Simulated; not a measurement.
# ZnS (F-43m): F_i (void), q = −1, part 2 of 2

How does the lattice of ZnS (F-43m) respond to F_i (void) at charge −1, and which states lie at the filling edge? The model is a cell of 54 host atoms with 1 F put in.

Plane-wave PAW DFT, r2SCAN; relaxation and single points of a defect supercell at fixed charge in a uniform background.

So far: Starting point; Relaxation, r2SCAN.

### 3. Levels and charges at this geometry

Level of this step: plane-wave PAW DFT, r2SCAN; single point of a charged defect supercell on the structure relaxed with r2SCAN; PAW set soft_1.

The relaxed structure is kept and the sampling changed to a 2×2×2 shifted mesh. This run also reports how far each state near the gap is spread.

The sampling is now a 2×2×2 shifted mesh.

qm1.point/input.yaml reads:

```yaml
crystal:
  checkpoint: "../qm1.relax.run"
  host: checkpoint
total_charge: -1
basis:
  ecutwfc: 500
  xc_grid: 2
hamiltonian:
  xc: r2scan
  pseudopotentials: { kind: paw, paw: { folder: soft_1 } }
kpoints:
  mp_grid: { grid: [2, 2, 2], shift: [0.5, 0.5, 0.5] }
scf:
  occupations: { method: fermi_dirac, width: 0.01 }
  max_iter: 60
output:
  forces: true
  eigenvalues: true
  charged_corrections:
    epsilon: 6.09
    static_epsilon: 9.21
    defect_position: [0.083333, 0.75, 0.75]
  eigenstates: { localisation: true }
  populations: true
  band_densities: [{ bands: [v1, v1] }, { bands: [c1, c1] }]
  write_density: true
  write_potential: true
  volumetric_format: npy
  elf: true
checkpoint:
  read: "../qm1.relax.run"
  write: "../qm1.point.run"
  compress: false
  write_wavefunctions: false
  write_every: 100000
```

Started as:

```
$ dft run input.yaml --threads 4 --pin off --max-ram 15073MiB --backend cpu --events-out ev --progress --plain --runs-dir out
```

Numbers of over 12 decimals in the logs are rounded to 6 here.

The program printed:

```text
[...]
crystal.checkpoint: the structure is that of <dir>, a `relax` run, at its step 7: its result, under r2scan at a charge of -1 e; 55 atoms read, 0 with a starting moment; crystal.structure_sha256 for this input is
[...]
Crystal: 55 atoms, lattice volume = 1057.178 Å³
Basis set: ecut = 500 eV, 26813 PW (Γ), exchange–correlation on 180×180×180 points (8 copies of the dense FFT grid, shifted against one another)
Bands: 302, of which v1, the nominal top of the filled ones, is band 247 counted from 1 (246 counted from 0)
Symmetry: 1 space group operations
[...]
k-points: 4 of 8 (time reversal used)
[...]
Stability of the state it starts from, as read at its close in the unpolarized treatment: not read negative (Ritz values of 1 − χ₀K, real part plus size of imaginary part, from 1.1 to 1.1, by its mixing steps under no symmetry)
[...]
SCF iter   8: F=-115105.231200 eV  HF=-115105.231200 eV  |F-HF|=1.82e-9  |Δ(HF+E_count)|=   4.70e-8  Δρ=2.16e-6  dr2=3.17e-8  dr2_τ=6.84e-10  ethr=2.02e-11  ⟨swp⟩=23.2  Hψ=13438  notcnv=0
SCF 1 converged in 8 iterations: F = -115105.231200 eV  dr2 = 3.17e-8
[...]
SCF converged after 8 iterations
Free energy (F): -115105.231200 eV
[...]
Internal energy: -115105.231200 eV  (E = F + TS)
E sigma→0 (E₀):  -115105.231200 eV
Fermi energy:    7.221940 eV
[...]
--- Forces (eV/Å), atoms counted from 1 ---
  atom   1  Zn     0.02836474     0.02896818     0.02837828
  atom   2  S     -0.02756175    -0.02498820    -0.02264769
  [... 2 atoms left out ...]
  atom   5  Zn     0.02618683     0.03413427     0.02160272
  [... 4 atoms left out ...]
  atom  10  S     -0.02140825    -0.02786041    -0.02407483
  [... 1 atom left out ...]
  atom  12  S     -0.01275709    -0.03239830    -0.01383394
  atom  13  Zn     0.02674624     0.02405089     0.03595740
  [... 2 atoms left out ...]
  atom  16  S     -0.01522876    -0.01654831    -0.03518068
  atom  17  Zn     0.02041438     0.01644230     0.01807691
  [... 17 atoms left out ...]
  atom  35  Zn     0.03473666     0.02300989     0.02255646
  [... 16 atoms left out ...]
  atom  52  S     -0.02692994    -0.00191635    -0.02695060
  [... 1 atom left out ...]
  atom  54  S     -0.04591668    -0.01646253    -0.01503845
  atom  55  F      0.02455929     0.01199317     0.01845597
  max |Σ_I F_I| component: 1.15e-3 eV/Å
--- Charged-cell corrections in eV (Makov–Payne, q = -1.000 e, ε = 6.090 of the electrons, 9.210 with the ions) ---
[...]
E_corr1          = +0.335193  (monopole, q²α_M/2εL)
  F Makov-Payne    = n/a  (the rows are of the electrons' constant alone; dft place-levels tells what screens the charge)
[...]
--- Band table (eV) ---
[...]
[... further k-points left out ...]
--- Löwdin populations: 55 sites ---
  site symbol       q [e]
     0     Zn     10.6741
     1      S      7.1452
  [... 2 atoms left out ...]
     4     Zn     10.6529
  [... 4 atoms left out ...]
     9      S      7.1451
  [... 1 atom left out ...]
    11      S      7.1443
    12     Zn     10.6529
  [... 2 atoms left out ...]
    15      S      7.1444
    16     Zn     10.6507
  [... 17 atoms left out ...]
    34     Zn     10.6528
  [... 16 atoms left out ...]
    51      S      7.1453
  [... 1 atom left out ...]
    53      S      7.1444
    54      F      7.7844
  spilling = 0.010475 (of n_electrons = 494.000000)
--- Band densities, each state counted as filled ---
  window                                       electrons  max residual (eV)  cut levels
  bands: [v1, v1]                               2.000000             3.1e-9           1
  bands: [c1, c1]                               2.000000             1.8e-4           0
```

Wall time 3.7 min (4 threads of Arm Neoverse V1, shared host); peak memory 7.2 GiB.

The column dr2 measures how far the density is from self-consistency, as an energy; F and HF (Harris–Foulkes) agree once it is small.

Under r2SCAN at a 2×2×2 shifted mesh the largest force component on this structure is 0.06 eV/Å.

From eigenstates.tsv, first k-point; energies on the run's zero. The participation number counts the atoms that a state is spread over, of 55; bands count from 0.

```csv
spin,band,energy (eV),occupation,participation,largest share on,share
both,241,5.101,2.00,30.7,S12,0.07
both,242,5.129,2.00,40.9,S46,0.06
both,243,5.250,2.00,29.1,S28,0.10
both,244,5.250,2.00,29.1,S44,0.09
both,245,5.613,2.00,40.0,S16,0.04
both,246,5.613,2.00,40.0,S54,0.04
both,247,8.824,0.00,52.1,Zn27,0.03
both,248,9.537,0.00,47.7,Zn45,0.03
both,249,9.716,0.00,44.0,Zn9,0.04
both,250,9.862,0.00,43.7,Zn43,0.04
both,251,9.862,0.00,43.7,Zn39,0.04
```

Under r2SCAN at the first k-point of a 2×2×2 shifted mesh, the highest filled state is spread over 40 of 55 atoms, and the lowest empty one, 3.21 eV above it, is spread over 52 of 55 atoms.

Löwdin populations of the atoms near the centre, and their excess over far atoms of the same element, which can also hold differences between inequivalent host sites (the log counts sites from 0):

```csv
atom,distance from the centre (Å),electrons,excess
F55,0.02,7.784,-
Zn5,2.17,10.653,-0.028
Zn35,2.17,10.653,-0.028
Zn17,2.18,10.651,-0.030
Zn13,2.18,10.653,-0.028
S16,2.80,7.144,0.000
S12,2.81,7.144,0.000
S54,2.81,7.144,0.000
```

Smooth density of the highest filled band in the ac plane at fractional y = 0.750, through the centre, with atoms of F within 0.45 Å of it.

Values in units of 1e-3 Å⁻³, 13 rows by 16 columns, each cell a mean:
```
0.7 0.3 0.2 0.1 0.3 0.4 0.2 0.2 0.1 0.3 0.4 0.2 0.2 0.1 0.5 0.9
0.7 0.3 0.4 0.4 0.1 0.2 0.2 0.3 0.4 0.2 0.2 0.2 0.2 0.4 0.2 0.3
1.2 1.4 0.1 0.3 0.3 0.1 0.0 0.1 0.3 0.2 0.1 0.0 0.0 0.2 0.3 0.2
0.5 3.2 0.9 0.6 0.5 0.3 0.0 0.0 0.1 0.3 0.1 0.0 0.0 0.1 0.6 0.4
0.5 0.3 0.2 0.5 0.8 0.8 0.3 0.2 0.1 0.5 0.5 0.2 0.1 0.2 0.7 0.9
0.9 0.3 0.3 0.2 0.4 0.9 0.5 0.7 0.7 0.2 0.3 0.3 0.3 0.7 0.3 0.6
0.1 0.1 0.3 0.4 0.2 0.1 0.1 0.3 0.8 0.5 0.1 0.1 0.1 0.6 0.7 0.2
0.0 0.0 0.0 0.2 0.2 0.1 0.0 0.0 0.2 0.3 0.1 0.0 0.0 0.1 0.2 0.2
0.2 0.0 0.0 0.2 0.4 0.2 0.1 0.0 0.1 0.5 0.3 0.1 0.1 0.1 0.4 0.4
0.5 0.2 0.2 0.1 0.3 0.5 0.2 0.2 0.2 0.2 0.5 0.4 0.3 0.4 0.2 0.4
0.1 0.1 0.3 0.4 0.1 0.1 0.1 0.2 0.4 0.2 0.1 0.1 0.2 0.9 0.8 0.2
0.0 0.0 0.1 0.2 0.2 0.0 0.0 0.0 0.2 0.2 0.1 0.0 0.0 0.2 0.5 0.3
0.3 0.1 0.0 0.3 0.4 0.2 0.0 0.0 0.2 0.5 0.2 0.1 0.0 0.2 0.8 0.7
```
Columns run along a (11.4 Å), rows up along c (11.4 Å). Atoms in or near the plane, at fractional coordinates: F at (0.08, 0.75).

Smooth density of the lowest empty band in the ac plane at fractional y = 0.750, through the centre, with atoms of F within 0.45 Å of it.

Values in units of 1e-3 Å⁻³, 13 rows by 16 columns, each cell a mean:
```
1.0 1.0 0.9 1.5 2.3 3.0 3.5 2.7 2.9 3.3 2.8 2.5 1.5 1.1 1.3 0.9
0.3 0.3 0.2 0.3 1.2 2.6 2.7 1.5 0.8 1.2 2.4 2.5 1.4 0.4 0.3 0.3
0.2 0.5 0.1 0.2 0.7 1.8 2.4 1.7 0.8 0.6 1.4 2.3 2.0 1.0 0.3 0.1
0.2 1.2 0.2 0.3 0.9 1.8 2.1 2.0 1.6 1.3 1.7 2.2 2.2 1.9 1.1 0.4
0.5 0.2 0.1 0.3 0.8 1.6 1.8 1.3 1.4 1.8 1.8 2.2 1.6 1.4 1.5 0.8
1.4 0.7 0.2 0.2 1.0 2.0 1.7 0.8 0.5 1.4 3.0 3.0 1.3 0.4 0.6 1.3
1.9 1.7 1.0 0.5 1.0 2.0 2.1 1.4 0.7 0.9 2.8 4.3 3.0 1.0 0.5 1.1
2.1 2.3 2.2 1.9 1.8 2.3 2.4 2.2 1.8 1.9 3.1 4.6 4.7 3.5 2.1 1.8
2.0 1.7 1.9 2.7 2.8 3.1 2.8 2.0 2.1 2.4 2.7 3.8 3.6 3.6 3.3 2.0
1.6 1.0 0.6 1.4 3.1 3.9 3.4 1.6 1.0 1.7 2.2 2.5 1.5 1.0 1.6 1.8
1.8 1.3 0.7 0.8 2.3 4.7 4.8 2.7 1.1 1.0 1.8 2.3 1.5 0.6 0.5 1.2
1.9 2.1 2.0 1.9 2.6 4.4 5.5 4.9 3.2 2.2 2.1 2.3 2.1 1.5 1.1 1.3
2.0 2.0 2.3 2.9 3.3 4.4 5.0 5.1 5.1 4.0 3.3 2.8 2.3 2.2 2.0 1.8
```
Columns run along a (11.4 Å), rows up along c (11.4 Å). Atoms in or near the plane, at fractional coordinates: F at (0.08, 0.75).

ELF in the ac plane at fractional y = 0.750, through the centre, with atoms of F within 0.45 Å of it. It is the smooth field of the valence electrons, not physical close to the nuclei.

Ten even steps from '0' (0.01) to '9' (0.79), each cell a mean:
```
11100011111111000111111100001111
11111111111111111111111111111111
11000121111111112211111111121001
34310011100110012221001000121001
89984001100000001111000000011003
79889400110000000111000000001101
28989711111100000111110000011111
12588611111110000111111000011111
11112101111110000111111100001111
11100000111111111111111111111111
11111111111111112211111111222111
01000121100110012221011100122210
00000011100000001111000000011110
00000001100000000111000000001110
10000011111100000111110000011111
11000011111110000111111100011111
11100011111111000111111100011111
11111111111111111111111111111111
11111221111111112211111111222111
01001222100110012221001000122210
00000011100000001111000000011110
00000011110000000111000000001100
10000011111100001111110000011111
11000011111110001111111000011111
```
Columns run along a (11.4 Å), rows up along c (11.4 Å). Atoms in or near the plane, at fractional coordinates: F at (0.08, 0.75).

From the caveats of place-levels on the r2SCAN run of this state at a 2×2×2 shifted mesh, each cut to its opening words:

- charge −1: how wide its charge is, is not read beside other atoms or cores, and a band state would take no correction
- charge −1: its alignment with the host at atomic sites is doubtful: the mean over the far sites moves by +0.0657 eV from their farther parts to their nearer, more than [...]

### 4. Summary of results

| Property | Result |
| --- | --- |
| charge | −1 |
| total moment | none, the run has no spin polarisation |
| energy gained in the first finished relaxation of this state as set up | 1.32 eV, from the start as set up |
| largest displacement from the places given at the start | 0.16 Å |
| neighbours of F55 | Zn 2.16, Zn 2.18, Zn 2.18, Zn 2.18, S 2.81, S 2.81, S 2.81, S 2.81, S 2.82, S 2.82 Å |
| highest filled state at the first k-point | spread over 40 of 55 atoms |
| lowest empty state at the first k-point | 3.21 eV above it, spread over 52 of 55 atoms |

In words: At charge −1 the cell relaxes by 1.32 eV from its start (a figure that depends in part on that start) in its first finished relaxation; after the last one (r2SCAN) atoms stand up to 0.16 Å from the places given at the start; at the first k-point the highest filled state is spread over 40 of 55 atoms and the lowest empty one lies 3.21 eV above it. place-levels (r2SCAN) holds charge −1 at 0 μB, and puts (0/−1) at 0.07 eV above the valence top, with a gap of 2.70 eV. The energy fell by 1.320 eV from the randomly displaced start; against the sites as typed, Zn17 ends farthest off, by 0.16 Å, once the mean shift is taken out. Against a neutral run at the same places, place-levels reads the difference in charge as wide (3.41 Å where it is widest against the cell, wide from 1.62 Å); the carrier so read can be that of either run. Keep in mind: r2SCAN makes the gap too small and tends to spread out bound carriers.

[Logs are printed without paths, hosts, clocks, repeated set-up lines and the standing remarks that a program may print on its own settings, such as how far it seeks lower states.]

[Hosts, paths, dates, database ids (printed as entryN), source tags and the programs' standing remarks are cut or masked in the printed files.]

[A defect's name tells the site on which it was built; relaxed atoms can leave that site.]

[For some hosts the program warned that the k-mesh of the response run may be too coarse for force constants and the static dielectric constant; such warnings are not shown here.]
